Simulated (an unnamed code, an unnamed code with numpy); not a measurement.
# Al2O3: Seebeck coefficient, 900 K against p-type doping, fitted and tested on a withheld row

System: Al2O3, 4 Al and 6 O in the cell, space group R-3. Cell as run: a = 5.273, b = 5.273, c = 5.273 Å, angles 54.3, 54.3, 54.3°, 10 atoms. From the study “Al2O3: band edges, effective masses and transport”.

Method: DFT PBEsol, scalar-relativistic, plane waves, PAW; PAW set soft_1 (unnamed code). Settings shared by all rows: cutoff 600 eV. Semilocal functionals usually give gaps that are too small, and light masses that are too light along with them.

Boltzmann transport in rigid bands with a constant relaxation time, without phonon drag. Mean of the diagonal.

Results; the value marked ? is withheld:

```csv
p-type doping (cm⁻³),"Seebeck coefficient, 900 K (μV/K)"
1.000e17,1093.4
1.000e18,895.0
3.000e18,800.3
1.000e19,696.6
3.000e19,601.9
1.000e20,498.2
3.000e20,?
1.000e21,299.9
```

What Seebeck coefficient, 900 K should the row at p-type doping = 3.000e20 cm⁻³ hold? Fit a suitable law to the other rows.

**Law.** For a non-degenerate semiconductor the Seebeck coefficient moves by (k/e) ln 10 = 198 μV/K for each decade of carriers, a straight line in log10 n. Only rows with |S| over 200 μV/K (a picked bound, near the onset of degeneracy) and past any maximum of |S| are used. In symbols, S = c0 + c1 log10 n, with Seebeck coefficient, 900 K in μV/K.

**Fit.** Least squares on 7 rows: the means are 18.9934 for log10 n and 697.9 for the value; the sums about the means are Sxx = 10.5008 and Sxy = -2083.15. So c1 = Sxy/Sxx = -198.381 and c0 = 697.9 − c1 × 18.9934 = 4465.83.

```csv
p-type doping (cm⁻³),log10 n,computed,fit,computed − fit
1.000e17,17,1093.4,1093.35,0.05
1.000e18,18,895.0,894.97,0.03
3.000e18,18.477,800.3,800.34,-0.04
1.000e19,19,696.6,696.59,0.01
3.000e19,19.477,601.9,601.96,-0.06
1.000e20,20,498.2,498.21,-0.01
1.000e21,21,299.9,299.83,0.07
```

The slope is -198 μV/K a decade, 100 % of the non-degenerate 198.

**Prediction.** At p-type doping = 3.000e20 cm⁻³, log10 n = 20.477, so the law predicts 403.58 μV/K. The computed value is 403.5 μV/K, 0.08 below the prediction (under 0.1 % of it). The row lies between fitted rows, so this is an interpolation. The miss is 1.8 times the rms residual of the fit, 0.05.

Wall times in the study that this comes from, which may hold more runs than are used here (unnamed code, PBEsol, Al2O3, 10 atoms, k-mesh 6×6×6, cutoff 600 eV), all on 8 threads of Arm Neoverse V1, shared host:

| run | dense mesh | runs | wall time |
| --- | --- | --- | --- |
| SCF | – | 1 | 1.8 s |
| cell relaxation | – | 2 | 5 to 9.4 s each |
| SCF, dense-mesh levels and bands, from a saved state | 12×12×12 | 1 | 11 s |
| SCF and states at listed k-points, from a saved state | – | 3 | 2.1 to 4.7 s each |

Each time is that of one step. Some steps read the files of earlier runs, which need not all be listed here.

[Launcher and loader lines and one remark on files are left out of these logs.]

[Logs are printed without paths, hosts, clocks, repeated set-up lines and the standing remarks that a program may print on its own settings, such as how far it seeks lower states.]

[Hosts, paths, dates, database ids (printed as entryN), source tags and the programs' standing remarks are cut or masked in the printed files.]
